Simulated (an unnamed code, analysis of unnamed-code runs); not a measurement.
# A hop of F in BaBrF (P4/nmm), charge +1, part 3 of 4

How high is the barrier when F changes place in BaBrF (P4/nmm)? The case: V_F hop (3.2 Å), charge +1, in a cell of 48 host atoms with 1 F taken out.

unnamed code; plane-wave PAW DFT, PBEsol; nudged elastic band between two relaxed defect structures at fixed charge in a uniform background.

So far, barrier forward (eV): step 4 (nudged elastic band, charge +1) 0.644.

## Step 5: Single point at the start point, PBEsol, denser k-mesh

Three single points on a mesh of more k-points (start, top, end) test the sampling. The start is shown; top and end are run alike.

This step: plane-wave PAW DFT, PBEsol; single point of a defect supercell on a structure of the PBEsol path.

qp1.start.mesh/input.yaml

```yaml
crystal:
  lattice:
    - [8.91499629, 0.0, 0.0]
    - [0.0, 8.91499629, 0.0]
    - [0.0, 0.0, 14.7771965]
  atoms:
    - { symbol: Ba, position: [-0.00011391, 0.25089606, 0.40469367] }
    - { symbol: Ba, position: [0.24974217, -2.248e-05, 0.09498388] }
[... 8 atom lines left out ...]
    - { symbol: F, position: [0.25423257, 0.25429874, 0.49992259] }
[... 12 atom lines left out ...]
    - { symbol: F, position: [-0.00016369, 0.49995089, 0.50068364] }
    - { symbol: Ba, position: [0.49984909, 0.23516497, 0.39708057] }
[... 6 atom lines left out ...]
    - { symbol: Ba, position: [0.7489144, -2.351e-05, 0.59515665] }
[... 1 atom line left out ...]
    - { symbol: Br, position: [0.4998343, 0.26590206, 0.66578754] }
    - { symbol: F, position: [0.74548076, 0.25433713, 0.49989817] }
    - { symbol: F, position: [0.49986206, -5.409e-05, 0.4991687] }
    - { symbol: Ba, position: [0.49987682, 0.76475049, 0.39706387] }
[... 1 atom line left out ...]
    - { symbol: Br, position: [0.73397638, 0.49994996, 0.33399413] }
[... 4 atom lines left out ...]
    - { symbol: Ba, position: [0.76467269, 0.49994865, 0.60280489] }
[... 2 atom lines left out ...]
    - { symbol: F, position: [0.7454721, 0.74556796, 0.49992245] }
total_charge: 1
basis:
  ecutwfc: 420
  xc_grid: 2
hamiltonian:
  xc: pbesol
kpoints:
  mp_grid: { grid: [2, 2, 2], shift: [0.5, 0.5, 0.5] }
scf:
  occupations: { method: fixed }
  max_iter: 80
output:
  forces: true
  eigenvalues: true
checkpoint:
  write: "../qp1.start.mesh.run"
  compress: false
  write_wavefunctions: false
  write_every: 100000
```

Run with:

```bash
$ dft run input.yaml --threads 4 --pin off --max-ram 7536MiB --backend cpu --events-out ev --progress --plain --runs-dir out
```

Numbers of over 12 decimals in the logs are rounded to 6 here.

Log:

```text
[...]
Crystal: 47 atoms, lattice volume = 1174.450 Å³
Basis set: ecut = 420 eV, 22961 PW (Γ), exchange–correlation on 120×120×200 points (8 copies of the dense FFT grid, shifted against one another)
Bands: 235, of which v1, the nominal top of the filled ones, is band 188 counted from 1 (187 counted from 0)
Symmetry: 1 space group operations
[...]
k-points: 4 of 8 (time reversal used)
[...]
SCF iter   1: F=—  HF=-149703.458064 eV  |F-HF|=—  |Δ(HF+E_count)|=         —  Δρ=3.50e-3  dr2=2.72e-1  ethr=1.77e-3  ⟨swp⟩=6.0  Hψ=3789  notcnv=0  defer=180
[...]
SCF iter   3: F=—  HF=-149703.388603 eV  |F-HF|=—  |Δ(HF+E_count)|=   9.13e-3  Δρ=9.67e-4  dr2=1.11e-2  ethr=1.55e-5  ⟨swp⟩=4.0  Hψ=1360  notcnv=0  defer=112
[...]
E sigma→0 (E₀):  -149703.388585 eV
Fermi energy:    4.954386 eV
[...]
--- Forces (eV/Å), atoms counted from 1 ---
  atom   1  Ba    -0.00082855    -0.00494617     0.00434522
  atom   2  Ba    -0.00632494    -0.00019723    -0.02505527
  [... 8 atoms left out ...]
  atom  11  F     -0.00139840    -0.00083988     0.00035634
  [... 12 atoms left out ...]
  atom  24  F      0.00041050    -0.00025970     0.01847304
  atom  25  Ba    -0.00040918     0.01275248     0.01005201
  [... 6 atoms left out ...]
  atom  32  Ba     0.00505041    -0.00056223    -0.00596208
  [... 1 atom left out ...]
  atom  34  Br     0.00051332    -0.01721064     0.01748486
  atom  35  F      0.00142564    -0.00117851     0.00154184
  atom  36  F     -0.00003178     0.00012335    -0.01777434
  [... 2 atoms left out ...]
  atom  39  Br     0.01565128     0.00000090    -0.01620496
  [... 4 atoms left out ...]
  atom  44  Ba    -0.01277638    -0.00020146    -0.01262178
  [... 2 atoms left out ...]
  atom  47  F      0.00153502     0.00146997     0.00032522
  max |Σ_I F_I| component: 7.10e-6 eV/Å
--- Band table (eV) ---
[...]
[... further k-points left out ...]
[key lines of the parts left out:]
SCF converged after 9 iterations
Free energy (F): -149703.388585 eV
```

The job ended after 53 s (4 threads of Arm Neoverse V2, shared host; peak memory 4.5 GiB).

Read from the output:

```yaml
free_energy: -149703.3886 eV
```

## Step 6: Barrier from single points, PBEsol, denser k-mesh

Analysis of the runs above: barrier from PBEsol single points on the PBEsol path.

It gives:

```
barrier forward  : 0.6498 eV
barrier backward : 0.6500 eV
end less start   : -2.48e-4 eV
```

This gives 0.650 eV against the band's 0.644 eV (backward 0.650 against 0.644 eV), so the sampling was enough for this path.

## Step 7: Single point at the top of the path, PBEsol

A single point at the top of the band gives the levels near the gap and the populations there.

This step: plane-wave PAW DFT, PBEsol; single point of a defect supercell on a structure of the PBEsol path.

qp1.top.probe/input.yaml

```yaml
crystal:
  lattice:
    - [8.91499629, 0.0, 0.0]
    - [0.0, 8.91499629, 0.0]
    - [0.0, 0.0, 14.7771965]
  atoms:
    - { symbol: Ba, position: [0.00795552, 0.25601894, 0.39865085] }
    - { symbol: Ba, position: [0.24879023, -0.00078432, 0.09449235] }
[... 8 atom lines left out ...]
    - { symbol: F, position: [0.25192286, 0.25438693, 0.49745148] }
[... 8 atom lines left out ...]
    - { symbol: Ba, position: [0.24204774, 0.49401429, 0.60103205] }
[... 3 atom lines left out ...]
    - { symbol: F, position: [-0.00226796, 0.49561185, 0.50223192] }
    - { symbol: Ba, position: [0.48807738, 0.23847938, 0.38560437] }
[... 6 atom lines left out ...]
    - { symbol: Ba, position: [0.74361514, -0.00755046, 0.60102818] }
[... 1 atom line left out ...]
    - { symbol: Br, position: [0.49816629, 0.24856754, 0.68047602] }
    - { symbol: F, position: [0.62367367, 0.37407599, 0.50053475] }
    - { symbol: F, position: [0.50398845, 0.00232038, 0.49745179] }
[... 2 atom lines left out ...]
    - { symbol: Br, position: [0.7504887, 0.50088901, 0.32021772] }
[... 4 atom lines left out ...]
    - { symbol: Ba, position: [0.7612108, 0.51161198, 0.61382623] }
[... 2 atom lines left out ...]
    - { symbol: F, position: [0.74521501, 0.74812927, 0.50223164] }
total_charge: 1
basis:
  ecutwfc: 420
  xc_grid: 2
hamiltonian:
  xc: pbesol
kpoints:
  mp_grid: { grid: [1, 1, 1] }
scf:
  occupations: { method: fixed }
  max_iter: 80
output:
  forces: true
  eigenvalues: true
  eigenstates: { localisation: true }
  populations: true
  write_density: true
  write_potential: true
  volumetric_format: npy
  elf: true
checkpoint:
  write: "../qp1.top.probe.run"
  compress: false
  write_wavefunctions: false
  write_every: 100000
```

Log:

```text
[...]
Crystal: 47 atoms, lattice volume = 1174.450 Å³
Basis set: ecut = 420 eV, 22961 PW (Γ), exchange–correlation on 120×120×200 points (8 copies of the dense FFT grid, shifted against one another)
Bands: 235, of which v1, the nominal top of the filled ones, is band 188 counted from 1 (187 counted from 0)
Symmetry: 1 space group operations
[...]
k-points: 1
[...]
SCF iter   1: F=—  HF=-149702.348633 eV  |F-HF|=—  |Δ(HF+E_count)|=         —  Δρ=3.33e-3  dr2=2.18e-1  ethr=1.77e-3  ⟨swp⟩=6.0  Hψ=938  notcnv=0  defer=45
[...]
SCF iter   9: F=-149702.293259 eV  HF=-149702.293259 eV  |F-HF|=1.69e-8  |Δ(HF+E_count)|=   1.48e-7  Δρ=2.10e-6  dr2=3.64e-8  ethr=2.66e-11  ⟨swp⟩=29.0  Hψ=3141  notcnv=0
SCF 1 converged in 9 iterations: F = -149702.293259 eV  dr2 = 3.64e-8
[...]
SCF converged after 9 iterations
Free energy (F): -149702.293259 eV
[...]
[... 1 atom left out ...]
  atom  34  Br     0.00072597     0.00080352     0.00067125
  atom  35  F      0.00607020     0.00607583    -0.00637351
  atom  36  F      0.00147741     0.00130085     0.00181874
  [... 2 atoms left out ...]
  atom  39  Br     0.00152612     0.00161026    -0.00603415
  [... 4 atoms left out ...]
  atom  44  Ba     0.00143517     0.00144386     0.00288749
  [... 2 atoms left out ...]
  atom  47  F      0.00015155    -0.00160558     0.00051705
  max |Σ_I F_I| component: 9.21e-6 eV/Å
--- Band table (eV) ---
[...]
--- Löwdin populations: 47 sites ---
  site symbol       q [e]
     0     Ba      8.3190
     1     Ba      8.3151
  [... 8 atoms left out ...]
    10      F      7.7750
  [... 12 atoms left out ...]
    23      F      7.7750
    24     Ba      8.3200
  [... 6 atoms left out ...]
    31     Ba      8.3190
  [... 1 atom left out ...]
    33     Br      7.6614
    34      F      7.7770
    35      F      7.7750
  [... 2 atoms left out ...]
    38     Br      7.6616
  [... 4 atoms left out ...]
    43     Ba      8.3198
  [... 2 atoms left out ...]
    46      F      7.7750
  spilling = 0.010053 (of n_electrons = 376.000000)
[key lines of the parts left out:]
Fermi energy:    5.171587 eV
```

The job ended after 9.5 s (4 threads; peak memory 1.1 GiB).

Read from the output:

* free energy: -149702.2933 eV

States next to the filling edge at the first k-point, on the run's own zero (eigenstates.tsv). The participation number counts the atoms that a state is spread over, of 47; bands count from 0.

| spin | band | energy (eV) | occupation | participation | largest share on | share |
| --- | --- | --- | --- | --- | --- | --- |
| both | 182 | 4.868 | 2.00 | 18.2 | Br21 | 0.09 |
| both | 183 | 4.993 | 2.00 | 13.4 | Br39 | 0.11 |
| both | 184 | 5.018 | 2.00 | 17.3 | Br16 | 0.10 |
| both | 185 | 5.021 | 2.00 | 10.5 | Br9 | 0.16 |
| both | 186 | 5.057 | 2.00 | 14.6 | Br21 | 0.11 |
| both | 187 | 5.172 | 2.00 | 7.9 | Br34 | 0.23 |
| both | 188 | 9.357 | 0.00 | 23.1 | Ba1 | 0.07 |
| both | 189 | 9.836 | 0.00 | 19.8 | F35 | 0.13 |
| both | 190 | 9.938 | 0.00 | 23.3 | Ba44 | 0.09 |
| both | 191 | 10.243 | 0.00 | 33.1 | Ba2 | 0.05 |
| both | 192 | 10.632 | 0.00 | 28.4 | Ba20 | 0.06 |

Under PBEsol at the zone centre alone, the highest filled state is spread over 8 of 47 atoms, and the lowest empty one, 4.19 eV above it, is spread over 23 of 47 atoms.

Valence electrons by atom (Löwdin), nearest atoms first, with the excess over far atoms of the same element, which can also hold differences between inequivalent host sites (the log counts sites from 0):

| atom | distance from the centre (Å) | electrons | excess |
| --- | --- | --- | --- |
| F35 | 0.02 | 7.777 | 0.003 |
| Ba44 | 2.41 | 8.320 | 0.006 |
| Ba25 | 2.41 | 8.320 | 0.006 |
| Br39 | 3.09 | 7.662 | 0.001 |
| Br34 | 3.11 | 7.661 | 0.001 |
| F24 | 3.49 | 7.775 | 0.001 |
| F36 | 3.49 | 7.775 | 0.001 |
| F47 | 3.49 | 7.775 | 0.001 |

ELF in the ab plane at fractional z = 0.500, through the centre, with atoms of F within 0.45 Å of it. It is the smooth field of the valence electrons, not physical close to the nuclei.

Ten even steps from '0' (0.00) to '9' (0.80), each cell a mean:
```
9961034301798995001101599
9730011000489972000000278
3200001100024320011100013
0000256641000000257751000
3101699983001101599994002
5302897895002201797796114
4202897895002101798895113
1001699984000000589983001
1000145531000000145520001
7520000000000000000000146
9961001000000000000000489
7982012100000133210001698
8972012100001578741001599
9851000000003799984000489
5310012110003897897200135
0000478751002798897200000
1002899984000389985100001
2103996895000035652000012
1002898994000001110000001
0001589861000000000000000
2100133310012210000000123
8730000000268862000000378
9961023200699995001101699
6971035411797796112201697
```
Columns run along a (8.9 Å), rows up along b (8.9 Å). Atoms in or near the plane, at fractional coordinates: F at (0.25, 0.25), F at (0.99, 0.01), F at (0.26, 0.74), F at (0.00, 0.50), F at (0.62, 0.37), F at (0.50, 0.00), F at (0.75, 0.75).

Electrostatic potential energy in the ab plane at fractional z = 0.500, through the centre, with atoms of F within 0.45 Å of it. With pseudopotentials it is smooth inside the atoms' cores, unlike the true potential.

Ten even steps from '0' (-36 eV) to '9' (11 eV), each cell a mean:
```
1599988899940169998899961
8999999999997799999999998
9999999999999999999999999
9999999999999999999999999
8999963589999999963389998
8899920069998899930049998
8899920069998999940059998
9999974699999999986699999
9999999999999999999999999
9999999999999999999999999
3699999999999999999999984
0289988899999999999999950
0399998999999999999999961
5899999999999962379999996
9999999999999930049999999
9999998999999940069999999
9999941389999996799999999
8999810069999999999999998
9999920289999999999999999
9999986899999999999999999
9999999999999999999999999
8999999999998999999999998
1699988899962279999999961
0399988899920049998899940
```
Columns run along a (8.9 Å; values clipped at the 3rd and 97th percentile), rows up along b (8.9 Å). Atoms in or near the plane, at fractional coordinates: F at (0.25, 0.25), F at (0.99, 0.01), F at (0.26, 0.74), F at (0.00, 0.50), F at (0.62, 0.37), F at (0.50, 0.00), F at (0.75, 0.75).

Valence density in the ab plane at fractional z = 0.500, through the centre, with atoms of F within 0.45 Å of it. It is the smooth field of the valence electrons, not physical close to the nuclei.

Ten steps, logarithmic in the rise over the least value, from '0' (0 e/Å³) to '9' (12 e/Å³), each cell a mean:
```
8631011111368852101101258
4310011100245531000000134
2100011100012210011110011
1000123320001100123321001
1101257641001001257742111
1111479962101101379963111
1111379852101001369862111
1001256631000000245531001
1100122210000000012210001
3210001100000000000000123
7531000000000000000000246
9741011000000001110000269
9731011000000124321000258
6421001000000257752000135
2210011100001379963000012
1000134320001369862000001
1001368741000245531000000
1112489852000112210000001
1001478741000000000000000
0001245421000000000000000
1100112110011100000000011
4310011100134421000000134
8631011101257752000001258
9731111111379962111101369
```
Columns run along a (8.9 Å), rows up along b (8.9 Å). Atoms in or near the plane, at fractional coordinates: F at (0.25, 0.25), F at (0.99, 0.01), F at (0.26, 0.74), F at (0.00, 0.50), F at (0.62, 0.37), F at (0.50, 0.00), F at (0.75, 0.75).

The distance between the highest filled and the lowest empty level goes from 3.94 eV at the start to 4.19 eV at the top.

(Continued in part 4 of 4.)

[Logs are printed without paths, hosts, clocks, repeated set-up lines and the standing remarks that a program may print on its own settings, such as how far it seeks lower states.]

[Hosts, paths, dates, database ids (printed as entryN), source tags and the programs' standing remarks are cut or masked in the printed files.]
